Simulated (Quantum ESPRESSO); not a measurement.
# AlNi3: does it carry moments?

Several magnetic starts are tried on AlNi3.

Calculated with Quantum ESPRESSO 7.5; PBE; plane waves, collinear spin, no spin–orbit coupling.

## 1. Starting point

Symmetry: Pm-3m, No. 221, cubic system. Conventional cell: a = 3.523 Å, b = 3.523 Å, c = 3.523 Å, α = 90.00°, β = 90.00°, γ = 90.00°. Nearest to Al lie 12 Ni at 2.49 Å. Nearest to Ni lie 4 Al at 2.49 Å and 8 Ni at 2.49 Å. Farther neighbours are not listed.

The cell comes from a database of computed structures, and need not be the one that the compound takes in experiment.

## 2. Probe run

One run in the crystal's own cell, under PBE, Quantum ESPRESSO with GBRV potentials, shows which elements keep a moment. Transition or f elements with 0.3 μB or more enter the spin model; moments induced on other atoms do not.

pw.in

```
&control
  calculation = 'scf'
  prefix = 'pw'
  outdir = './tmp/'
  pseudo_dir = './pseudo/'
  verbosity = 'low'
/
&system
  ibrav = 0
  nat = 4
  ntyp = 2
  ecutwfc = 45
  ecutrho = 360
  nbnd = 45
  occupations = 'smearing'
  smearing = 'fd'
  degauss = 0.00734986
  nspin = 2
  starting_magnetization(2) = 0.0556
/
&electrons
  conv_thr = 1.0e-08
  electron_maxstep = 120
  mixing_beta = 0.3
  mixing_mode = 'plain'
/
ATOMIC_SPECIES
  Al 26.9815 Al.upf
  Ni 58.6934 Ni.upf
CELL_PARAMETERS angstrom
  3.52305473 0.00000000 0.00000000
  0.00000000 3.52305473 0.00000000
  0.00000000 0.00000000 3.52305473
ATOMIC_POSITIONS crystal
  Al 0.00000000 0.00000000 0.00000000
  Ni 0.00000000 0.50000000 0.50000000
  Ni 0.50000000 0.00000000 0.50000000
  Ni 0.50000000 0.50000000 0.00000000
K_POINTS automatic
  9 9 9 0 0 0
```

Launch:

```sh
$ OMP_NUM_THREADS=1 mpirun -n 4 pw.x -nk 4 -in pw.in > pw.out
```

The log of the run:

```text
Program PWSCF v.7.5 starts
[...]
unit-cell volume          =     295.0902 (a.u.)^3
     number of atoms/cell      =            4
[...]
number of electrons       =        57.00
     number of Kohn-Sham states=           45
     kinetic-energy cutoff     =      45.0000  Ry
     charge density cutoff     =     360.0000  Ry
     scf convergence threshold =      1.0E-08
[...]
Exchange-correlation=  SLA  PW   PBX  PBC
[...]
atomic species   magnetization
[...]
48 Sym. Ops., with inversion, found
[...]
number of k points=    35  Fermi-Dirac smearing, width (Ry)=  0.0073
[...]
iteration #  1     ecut=    45.00 Ry     beta= 0.30
[...]
total energy              =   -1000.65456929 Ry
     estimated scf accuracy    <     138.21851793 Ry
     total magnetization       =     0.31 Bohr mag/cell
     absolute magnetization    =     0.40 Bohr mag/cell
     iteration #  2     ecut=    45.00 Ry     beta= 0.30
[...]
total energy              =   -1034.76486225 Ry
     estimated scf accuracy    <      23.02222449 Ry
     total magnetization       =     0.07 Bohr mag/cell
     absolute magnetization    =     0.16 Bohr mag/cell
     iteration #  3     ecut=    45.00 Ry     beta= 0.30
[...]
total energy              =   -1036.97064323 Ry
     estimated scf accuracy    <       1.18243511 Ry
     total magnetization       =     0.54 Bohr mag/cell
     absolute magnetization    =     0.76 Bohr mag/cell
[...]
total energy              =   -1036.67152805 Ry
[...]
iteration # 18     ecut=    45.00 Ry     beta= 0.30
[...]
total energy              =   -1036.67149773 Ry
     estimated scf accuracy    <       0.00000002 Ry
     total magnetization       =     0.06 Bohr mag/cell
     absolute magnetization    =     0.08 Bohr mag/cell
     iteration # 19     ecut=    45.00 Ry     beta= 0.30
[...]
Magnetic moment per site  (integrated on atomic sphere of radius R)
     atom   1 (R=0.292)  charge=  1.2923  magn= -0.0001
     atom   2 (R=0.292)  charge= 16.7984  magn=  0.0017
     atom   3 (R=0.292)  charge= 16.7984  magn=  0.0017
     atom   4 (R=0.292)  charge= 16.7984  magn=  0.0017
     End of self-consistent calculation
 ------ SPIN UP ------------
          k = 0.0000 0.0000 0.0000 (  1503 PWs)   bands (ev):
   -86.8149 -86.7814 -86.7814 -47.2754 -47.2754 -47.2754 -47.2069 -47.2069
   -47.2069 -47.1121 -47.1121 -47.1121   5.9578  11.7446  12.4980  12.4980
    12.9315  12.9315  12.9315  14.9177  14.9177  14.9177  15.7460  15.7460
[...]
31.3464  31.3464  31.3464  36.4143  37.5536
          k = 0.0000 0.0000 0.1111 (  1482 PWs)   bands (ev):
[...]
31.3377  33.0962  33.0962  36.8275  37.9316
          k = 0.0000 0.0000 0.2222 (  1494 PWs)   bands (ev):
[...]
31.3147  35.2876  35.2876  37.2511  37.6094
[...]
[... cut ...]
[...]
k = 0.3333 0.4444 0.4444 (  1504 PWs)   bands (ev):
[...]
35.8991  37.0330  37.2789  38.0499  38.2385
          k = 0.4444 0.4444 0.4444 (  1508 PWs)   bands (ev):
[...]
15.0207  15.2913  15.2913  15.9056  16.1856  16.2870  16.2870  19.9972
    20.5499  20.5499  21.1100  33.5069  33.5069  35.5025  36.4834  36.8299
    36.8299  37.3788  37.3788  37.8826  38.6441
     the Fermi energy is    16.2290 ev
!    total energy              =   -1036.67153587 Ry
     estimated scf accuracy    <          2.2E-09 Ry
     smearing contrib. (-TS)   =      -0.01024174 Ry
     internal energy E=F+TS    =   -1036.66129414 Ry
     The total energy is F=E-TS. E is the sum of the following terms:
     one-electron contribution =    -686.79859571 Ry
     hartree contribution      =     377.90280625 Ry
     xc contribution           =    -111.24568035 Ry
     ewald contribution        =    -616.51982432 Ry
     total magnetization       =     0.00 Bohr mag/cell
     absolute magnetization    =     0.01 Bohr mag/cell
     convergence has been achieved in  19 iterations
=------------------------------------------------------------------------------=
   JOB DONE.
=------------------------------------------------------------------------------=
```

Run time: 24 s. Hardware: 4 MPI ranks of Intel Xeon 6975P-C (Granite Rapids), shared host; peak memory 0.48 GiB.

No atom keeps a moment above 0.05 μB.

The run ends non-magnetic; no element reaches 0.3 μB.

## 3. Parallel++ start

The parallel start is run again with a narrower occupation width, which is kinder to small moments.

pw.in: that of step 2 with these lines changed.

```diff
@@ -16,3 +16,3 @@
   smearing = 'fd'
-  degauss = 0.00734986
+  degauss = 0.00587989
   nspin = 2
```

The log of the run:

```text
[banner, memory and clock lines left out]
Program PWSCF v.7.5 starts
[...]
unit-cell volume          =     295.0902 (a.u.)^3
     number of atoms/cell      =            4
[...]
number of electrons       =        57.00
     number of Kohn-Sham states=           45
     kinetic-energy cutoff     =      45.0000  Ry
     charge density cutoff     =     360.0000  Ry
     scf convergence threshold =      1.0E-08
[...]
Exchange-correlation=  SLA  PW   PBX  PBC
[...]
atomic species   magnetization
[...]
48 Sym. Ops., with inversion, found
[...]
number of k points=    35  Fermi-Dirac smearing, width (Ry)=  0.0059
[...]
iteration #  1     ecut=    45.00 Ry     beta= 0.30
[...]
total energy              =   -1000.65154343 Ry
     estimated scf accuracy    <     138.22368641 Ry
     total magnetization       =     0.32 Bohr mag/cell
     absolute magnetization    =     0.40 Bohr mag/cell
     iteration #  2     ecut=    45.00 Ry     beta= 0.30
[...]
total energy              =   -1034.76477403 Ry
     estimated scf accuracy    <      23.02293109 Ry
     total magnetization       =     0.07 Bohr mag/cell
     absolute magnetization    =     0.16 Bohr mag/cell
     iteration #  3     ecut=    45.00 Ry     beta= 0.30
[...]
total energy              =   -1036.96922212 Ry
     estimated scf accuracy    <       1.18556420 Ry
     total magnetization       =     0.54 Bohr mag/cell
     absolute magnetization    =     0.75 Bohr mag/cell
[...]
total energy              =   -1036.66974001 Ry
[...]
iteration # 15     ecut=    45.00 Ry     beta= 0.30
[...]
total energy              =   -1036.66974490 Ry
     estimated scf accuracy    <       0.00000002 Ry
     total magnetization       =     0.50 Bohr mag/cell
     absolute magnetization    =     0.62 Bohr mag/cell
     iteration # 16     ecut=    45.00 Ry     beta= 0.30
[...]
Magnetic moment per site  (integrated on atomic sphere of radius R)
     atom   1 (R=0.292)  charge=  1.2923  magn= -0.0115
     atom   2 (R=0.292)  charge= 16.7982  magn=  0.1828
     atom   3 (R=0.292)  charge= 16.7982  magn=  0.1828
     atom   4 (R=0.292)  charge= 16.7982  magn=  0.1828
     End of self-consistent calculation
 ------ SPIN UP ------------
          k = 0.0000 0.0000 0.0000 (  1503 PWs)   bands (ev):
   -86.9398 -86.9065 -86.9065 -47.3954 -47.3954 -47.3954 -47.3194 -47.3194
   -47.3194 -47.2419 -47.2419 -47.2419   5.9674  11.7051  12.4409  12.4409
    12.8354  12.8354  12.8354  14.8322  14.8322  14.8322  15.6643  15.6643
[...]
31.3362  31.3362  31.3362  36.4139  37.5334
          k = 0.0000 0.0000 0.1111 (  1482 PWs)   bands (ev):
[...]
31.3290  33.0927  33.0927  36.8258  37.9142
          k = 0.0000 0.0000 0.2222 (  1494 PWs)   bands (ev):
[...]
31.3100  35.2894  35.2894  37.2442  37.6065
[...]
[... cut ...]
[...]
k = 0.3333 0.4444 0.4444 (  1504 PWs)   bands (ev):
[...]
35.8978  37.0248  37.2729  38.0575  38.2457
          k = 0.4444 0.4444 0.4444 (  1508 PWs)   bands (ev):
[...]
15.0893  15.3629  15.3629  15.9161  16.3106  16.4025  16.4025  20.0377
    20.6163  20.6163  21.1668  33.4961  33.4961  35.4995  36.4693  36.8282
    36.8282  37.3653  37.3653  37.8666  38.6447
     the Fermi energy is    16.2320 ev
!    total energy              =   -1036.66974504 Ry
     estimated scf accuracy    <          2.4E-09 Ry
     smearing contrib. (-TS)   =      -0.00610788 Ry
     internal energy E=F+TS    =   -1036.66363717 Ry
     The total energy is F=E-TS. E is the sum of the following terms:
     one-electron contribution =    -686.79288981 Ry
     hartree contribution      =     377.89733203 Ry
     xc contribution           =    -111.24825507 Ry
     ewald contribution        =    -616.51982432 Ry
     total magnetization       =     0.49 Bohr mag/cell
     absolute magnetization    =     0.62 Bohr mag/cell
     convergence has been achieved in  16 iterations
```

Run time: 18 s. Hardware: 4 MPI ranks; peak memory 0.48 GiB; 70 s of CPU time.

Spin moment in the sphere by atom:

| atom | spin moment in the sphere (μB) |
| --- | --- |
| Al1 | -0.011 |
| Ni2 | 0.183 |
| Ni3 | 0.183 |
| Ni4 | 0.183 |

The run ends ferromagnetic.

## 4. Compensated q=(0,0,1/2) +−+−+− start

Some crystals lose a parallel moment but keep an opposed one, so this pattern is tried.

pw.in

```
&control
  calculation = 'scf'
  prefix = 'pw'
  outdir = './tmp/'
  pseudo_dir = './pseudo/'
  verbosity = 'low'
/
&system
  ibrav = 0
  nat = 8
  ntyp = 3
  ecutwfc = 45
  ecutrho = 360
  nbnd = 82
  occupations = 'smearing'
  smearing = 'fd'
  degauss = 0.00587989
  nspin = 2
  starting_magnetization(2) = 0.0556
  starting_magnetization(3) = -0.0556
/
&electrons
  conv_thr = 2.0e-08
  electron_maxstep = 120
  mixing_beta = 0.3
  mixing_mode = 'plain'
/
ATOMIC_SPECIES
  Al 26.9815 Al.upf
  Ni1 58.6934 Ni.upf
  Ni2 58.6934 Ni.upf
CELL_PARAMETERS angstrom
  3.52305473 0.00000000 0.00000000
  0.00000000 3.52305473 0.00000000
  0.00000000 0.00000000 7.04610945
ATOMIC_POSITIONS crystal
  Al 0.00000000 0.00000000 0.00000000
  Al 0.00000000 0.00000000 0.50000000
  Ni1 0.00000000 0.50000000 0.25000000
  Ni2 0.00000000 0.50000000 0.75000000
  Ni1 0.50000000 0.00000000 0.25000000
  Ni2 0.50000000 0.00000000 0.75000000
  Ni1 0.50000000 0.50000000 0.00000000
  Ni2 0.50000000 0.50000000 0.50000000
K_POINTS automatic
  9 9 5 0 0 0
```

The log of the run:

```text
[banner, memory and clock lines left out]
Program PWSCF v.7.5 starts
[...]
unit-cell volume          =     590.1804 (a.u.)^3
     number of atoms/cell      =            8
[...]
number of electrons       =       114.00
     number of Kohn-Sham states=           82
     kinetic-energy cutoff     =      45.0000  Ry
     charge density cutoff     =     360.0000  Ry
[...]
internal energy E=F+TS    =   -2073.32529342 Ry
     The total energy is F=E-TS. E is the sum of the following terms:
     one-electron contribution =   -1373.60643300 Ry
     hartree contribution      =     755.81245226 Ry
     xc contribution           =    -222.49166344 Ry
     ewald contribution        =   -1233.03964923 Ry
     total magnetization       =    -0.00 Bohr mag/cell
     absolute magnetization    =     0.00 Bohr mag/cell
     convergence has been achieved in  23 iterations
[key lines of the parts left out:]
!    total energy              =   -2073.33924792 Ry
the Fermi energy is    16.2174 ev
```

Elapsed: 2.4 min, on 4 MPI ranks; peak memory 0.87 GiB.

No atom keeps a moment above 0.05 μB.

The run ends non-magnetic.

## 5. Compensated q=(1/2,1/2,1/2) +−+−+− start

Some crystals lose a parallel moment but keep an opposed one, so this pattern is tried.

This run holds the same structure in another cell (a 3.523 → 7.046 Å, b 3.523 → 4.982 Å, c 7.046 → 4.982 Å, α 90.0 → 60.0°, β 90.0 → 45.0°, γ 90.0 → 45.0°).

pw.in

```
&control
  calculation = 'scf'
  prefix = 'pw'
  outdir = './tmp/'
  pseudo_dir = './pseudo/'
  verbosity = 'low'
/
&system
  ibrav = 0
  nat = 8
  ntyp = 3
  ecutwfc = 45
  ecutrho = 360
  nbnd = 82
  occupations = 'smearing'
  smearing = 'fd'
  degauss = 0.00587989
  nspin = 2
  starting_magnetization(2) = 0.0556
  starting_magnetization(3) = -0.0556
/
&electrons
  conv_thr = 2.0e-08
  electron_maxstep = 120
  mixing_beta = 0.3
  mixing_mode = 'plain'
/
ATOMIC_SPECIES
  Al 26.9815 Al.upf
  Ni1 58.6934 Ni.upf
  Ni2 58.6934 Ni.upf
CELL_PARAMETERS angstrom
  7.04610945 0.00000000 0.00000000
  3.52305473 3.52305473 0.00000000
  3.52305473 0.00000000 3.52305473
ATOMIC_POSITIONS crystal
  Al 0.00000000 0.00000000 0.00000000
  Al 0.50000000 0.00000000 0.00000000
  Ni1 0.50000000 0.50000000 0.50000000
  Ni2 0.00000000 0.50000000 0.50000000
  Ni1 0.00000000 0.00000000 0.50000000
  Ni2 0.50000000 0.00000000 0.50000000
  Ni1 0.00000000 0.50000000 0.00000000
  Ni2 0.50000000 0.50000000 0.00000000
K_POINTS automatic
  9 9 9 0 0 0
```

The log of the run:

```text
[banner, memory and clock lines left out]
Program PWSCF v.7.5 starts
[...]
unit-cell volume          =     590.1804 (a.u.)^3
     number of atoms/cell      =            8
[...]
number of electrons       =       114.00
     number of Kohn-Sham states=           82
     kinetic-energy cutoff     =      45.0000  Ry
     charge density cutoff     =     360.0000  Ry
[...]
internal energy E=F+TS    =   -2073.32502732 Ry
     The total energy is F=E-TS. E is the sum of the following terms:
     one-electron contribution =   -1373.60350698 Ry
     hartree contribution      =     755.80958124 Ry
     xc contribution           =    -222.49145236 Ry
     ewald contribution        =   -1233.03964923 Ry
     total magnetization       =    -0.00 Bohr mag/cell
     absolute magnetization    =     0.00 Bohr mag/cell
     convergence has been achieved in  18 iterations
[key lines of the parts left out:]
!    total energy              =   -2073.33909981 Ry
the Fermi energy is    16.2164 ev
```

Run time: 5.4 min. Hardware: 4 MPI ranks; peak memory 1.4 GiB.

No atom keeps a moment above 0.05 μB.

The run ends non-magnetic.

## 6. What came out

```json
{
  "start “parallel +++”": "ferromagnetic, largest moment 0.183 μB, 0.0 meV an atom",
  "start “compensated q=(0,0,1/2) +−+−+−”": "non-magnetic, largest moment 0.001 μB, 1.9 meV an atom",
  "start “compensated q=(1/2,1/2,1/2) +−+−+−”": "non-magnetic, largest moment 0.001 μB, 2.2 meV an atom"
}
```

What this shows: AlNi3 kept no moment of 0.3 μB in the first parallel run. Of the further starts the lowest ends ferromagnetic, with moments up to 0.18 μB. Moments of this size hang on the mesh and the occupation width. Energies are taken at zero occupation width, and those of different cells carry their own mesh errors.

[Logs and program files are shortened in this print: banners, set-up blocks, solver, clock and traceback lines can be left out without a mark of their own.]

[Logs are printed without paths, hosts, clocks, repeated set-up lines and the standing remarks that a program may print on its own settings, such as how far it seeks lower states.]

[Hosts, paths, dates, database ids (printed as entryN), source tags and the programs' standing remarks are cut or masked in the printed files.]

[Where a cell is said to come from a database of computed structures, the database is the Materials Project.]
